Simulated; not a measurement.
# AlN: what the settings do to the optical spectrum, part 2 of 2

Settings are changed, step by step, from a base run on AlN. The cell comes from an older database entry, whose edges can differ from later determinations, mostly by under a per cent.

DFT, PBE, plane-wave PAW, default files, scalar-relativistic, independent-particle optical response without local fields.

So far, electronic dielectric constant ε∞, mean over x, y and z (by symmetry where fewer were run): step 2 (spectrum) 4.65.

The database entry behind the starting cell differs from later determinations by our own check (inner coordinate u about 0.002 short), so it need not match the best structure at ambient conditions.

In doubt: masses and optical values from hybrid runs of this build are listed as unsure, which bears on optical spectra.

### Step 6. Functional r2SCAN

r2SCAN is a meta-GGA; through the kinetic-energy density it tends to open gaps somewhat over a GGA.

This step: DFT, r2SCAN, plane-wave PAW, default files, scalar-relativistic, independent-particle optical response without local fields.

Contents of input.yaml:

```yaml
crystal:
  lattice:
    - [3.113, 0.0, 0.0]
    - [-1.5565, 2.695937082, 0.0]
    - [0.0, 0.0, 4.981]
  atoms:
    - { symbol: Al, position: [0.6666666667, 0.3333333333, 0.5] }
    - { symbol: Al, position: [0.3333333333, 0.6666666667, 0.0] }
    - { symbol: "N", position: [0.6666666667, 0.3333333333, 0.88] }
    - { symbol: "N", position: [0.3333333333, 0.6666666667, 0.38] }
kpoints:
  mp_grid: { grid: [8, 8, 5] }
scf:
  occupations: { method: fixed }
hamiltonian:
  xc: r2scan
  pseudopotentials: { kind: paw }
output:
  optics:
    e_range: [0, 20]
    de: 0.05
    sigma: 0.1
    nscf_kmesh: { grid: [9, 9, 5] }
    bands: { spectra_wanted_up_to: 20 }
```

On the command line:

```
dft run input.yaml --threads 4 --pin off --max-ram 8192MiB --backend cpu --events-out ev --progress --plain --runs-dir out
```

Numbers of over 12 decimals in the logs are rounded to 6 here.

Log:

```text
[...]
Crystal: 4 atoms, lattice volume = 41.803 Å³
Basis set: ecut = 500 eV, 1087 PW (Γ), exchange–correlation on 96×96×160 points (64 copies of the dense FFT grid, shifted against one another)
Bands: 12, of which v1, the nominal top of the filled ones, is band 8 counted from 1 (7 counted from 0)
[...]
k-points: 30 of 320 (time reversal used)
[...]
SCF 1 converged in 9 iterations: F = -1856.968577 eV  dr2 = 3.52e-12
[...]
SCF converged after 9 iterations
Free energy (F): -1856.968577 eV
[...]
Fermi energy:    6.859082 eV
[...]
(head of the table of spectra)
# eps_inf(xx yy zz) = 4.145891 4.145891 4.291779
# eps_inf_bands = all
# eps_inf_summed_bands(xx yy zz) = 4.108690 4.108690 4.253744
# eps_inf_completed(xx yy zz) = 4.145891 4.145891 4.291779
# k_sum = mesh_cells
# eps2_relative_error = 0.0005
# eps_inf_relative_error = 0.0039
# f_sum_n_eff(xx yy zz) = 12.998372 12.998372 12.952406 of n_electrons = 16.000000
# f_sum_n_eff_momentum_only(xx yy zz) = 12.575752 12.575752 12.562187
# n_bands = 30
# n_bands_set_by = photon_energy
# valid_up_to_ev = 30.800937
# evaluated_top_ev = 49.450000
# all_electron_strengths = true
# band_completion = completed
# lanczos_steps = 8
# wanted_up_to_ev = 20.000000
# change_inside_cells = 0.0011 (estimated)
```

Run time: 14 s. Hardware: 4 threads of Intel Xeon Platinum 8375C at 2.90GHz (Ice Lake), shared host; peak memory 0.94 GiB; 54 s of CPU time.

This step gave:

- electronic dielectric constant ε∞, mean over x, y and z (by symmetry where fewer were run): 4.195
- absorption onset, first axis (α over 10⁴ cm⁻¹, or the direct gap if that lies higher): 5.035 eV
- main peak of Im epsilon, first axis: 8.743 eV
- least direct gap on the mesh: 4.859 eV
- spectra valid up to: 30.80 eV
- electrons in the f-sum: 13.00

The Im ε, E ∥ x or y has structure finer than the step of the table below, so its rows give means over 0.5 eV, whole bins alone (the curve runs from 0 to 20 eV). Peaks (eV: height): base run 7.95: 10.0, 10.80: 7.47, 11.80: 6.01; functional r2SCAN 8.75: 8.87, 11.70: 6.98, 12.65: 5.58.

The runs together, line E ∥ x or y. The Im ε, E ∥ x or y by photon energy; means over each step:

```csv
photon energy (eV),base run,functional r2SCAN
4.0,4.1e-4,0
4.5,0.326,0
5.0,0.800,0.127
5.5,1.04,0.610
6.0,2.07,0.852
6.5,4.50,1.24
7.0,6.73,3.16
7.5,8.52,5.26
8.0,9.20,6.99
8.5,6.40,8.01
9.0,5.77,7.38
9.5,4.04,5.40
10.0,4.55,4.69
10.5,5.29,3.54
11.0,5.89,4.44
11.5,4.85,5.72
12.0,5.52,4.86
12.5,5.41,4.94
13.0,4.69,5.11
13.5,3.52,4.80
14.0,2.95,4.35
14.5,2.43,3.32
15.0,1.74,2.90
15.5,1.38,2.38
16.0,1.19,1.70
16.5,1.03,1.36
17.0,0.945,1.17
17.5,0.612,1.03
18.0,0.460,0.937
18.5,0.440,0.680
19.0,0.411,0.476
19.5,0.370,0.441
```

ε∞ goes from 4.65 to 4.19, the least direct gap goes from 4.21 to 4.86 eV, the onset goes from 4.38 to 5.04 eV and the main peak goes from 7.96 to 8.74 eV, at 1.3 times the base run's time.

### Step 7. Static response with local fields, r2SCAN

Perturbation theory gives the static response with local fields and the functional's kernel, and it needs no empty bands.

This step: DFT, r2SCAN, plane-wave PAW, default files, scalar-relativistic, static field response by perturbation theory with local fields.

Changes to input.yaml since step 6:

```diff
@@ -17,8 +17,2 @@
   pseudopotentials: { kind: paw }
-output:
-  optics:
-    e_range: [0, 20]
-    de: 0.05
-    sigma: 0.1
-    nscf_kmesh: { grid: [9, 9, 5] }
-    bands: { spectra_wanted_up_to: 20 }
+dielectric: {}
```

Log:

```text
[...]
Crystal: 4 atoms, lattice volume = 41.803 Å³
Basis set: ecut = 500 eV, 1087 PW (Γ), exchange–correlation on 96×96×160 points (64 copies of the dense FFT grid, shifted against one another)
Bands: 12, of which v1, the nominal top of the filled ones, is band 8 counted from 1 (7 counted from 0)
[...]
k-points: 93 of 320 (irreducible under 2 space group operations, time reversal used)
[...]
SCF 1 converged in 9 iterations: F = -1856.968577 eV  dr2 = 3.73e-12
[...]
DFPT response loops at Γ: preconditioner auto → none (the input reference at scf.mixing.eps_inf says where Resta's filter doesn't serve); β = 0.50; Broyden in place of MSR1
[...]
Bands: 9, of which v1, the nominal top of the filled ones, is band 8 counted from 1 (7 counted from 0)
k-points: 60 of 384 (irreducible under 4 space group operations, time reversal used)
[...]
SCF 1 converged in 2 iterations: F = -1856.964251 eV  dr2 = 9.23e-8
[...]
SCF converged after 9 iterations
Free energy (F): -1856.968577 eV
[...]
Fermi energy:    6.859082 eV
[...]
ε∞ (high-frequency dielectric tensor):
[...]
solved inside a basis spanned on kpoints, on 8×8×6 k-points, its susceptibility summed on 12×12×6: ε∞ is read to err by 1.2e-2, Z* by 1.1e-2 e (field_mesh: kpoints solves on kpoints); Z* is corrected for what the basis lacks
```

The job ended after 17 s (4 threads; peak memory 1 GiB).

Numbers from this step:

```
electronic dielectric constant ε∞, mean over x, y and z (by symmetry where fewer were run) : 4.207
```

ε∞ with local fields:

```
4.15 0.00 0.00
0.00 4.15 0.00
0.00 0.00 4.32
```

Diagonal elements. Born, by row:

```csv
atom,Z*xx (e),Z*yy (e),Z*zz (e)
Al1,2.529,2.529,2.677
Al2,2.529,2.529,2.677
N3,-2.529,-2.529,-2.677
N4,-2.529,-2.529,-2.677
```

The principal values of the ε∞ with local fields are 4.15, 4.15 and 4.32.

### Step 8. The ladder

Missteps, static runs and runs along another axis are left out of this table.

Times are for 4 threads of Intel Xeon Platinum 8375C at 2.90GHz (Ice Lake), shared host. The runs compared:

```csv
no.,run,"electronic dielectric constant ε∞, mean over x, y and z (by symmetry where fewer were run)",least direct gap on the mesh (eV),time,memory (GiB)
1,spectrum,4.651,4.213,11 s,0.81
2,"base functional on a coarse mesh, 7×7×4 (k not converged)",4.598,4.211,0.99 s,0.53
3,hybrid HSE06 (k not converged),3.855,5.581,91 s,0.91
4,functional LDA,4.730,4.239,11 s,0.82
5,functional r2SCAN,4.195,4.859,14 s,0.94
```

### Step 9. Summary of results

| Item | Value |
| --- | --- |
| electronic dielectric constant ε∞, mean over x, y and z (by symmetry where fewer were run) (independent particles) | 4.65 |
| absorption onset, first axis (α over 10⁴ cm⁻¹, or the direct gap if that lies higher) | 4.38 eV |
| main peak of Im epsilon, first axis | 7.96 eV |
| electronic dielectric constant ε∞, mean over x, y and z (by symmetry where fewer were run) (static response with local fields, r2SCAN) | 4.21 |

ε∞ moves most in “hybrid HSE06, against base functional on a coarse mesh, 7×7×4” (-16 %), “functional r2SCAN” (-10 %) and “functional LDA” (+2 %). The absorption coefficient passes 10⁴ cm⁻¹ at 4.38 eV, in the ultraviolet, so the visible is passed. Across the runs of step 8 the electronic dielectric constant ε∞, mean over x, y and z (by symmetry where fewer were run) runs from 3.86 (hybrid HSE06 (k not converged)) to 4.73 (functional LDA), while the wall time spans a factor of 92. In the base spectrum excitons and phonon-assisted transitions are missing, and so are local fields; PBE gaps are as a rule too small, which pulls the onset down and ε∞ up. In the base run ε includes the program's bounded estimate of what the bands above those summed add.

[Logs are printed without paths, hosts, clocks, repeated set-up lines and the standing remarks that a program may print on its own settings, such as how far it seeks lower states.]

[Hosts, paths, dates, database ids (printed as entryN), source tags and the programs' standing remarks are cut or masked in the printed files.]
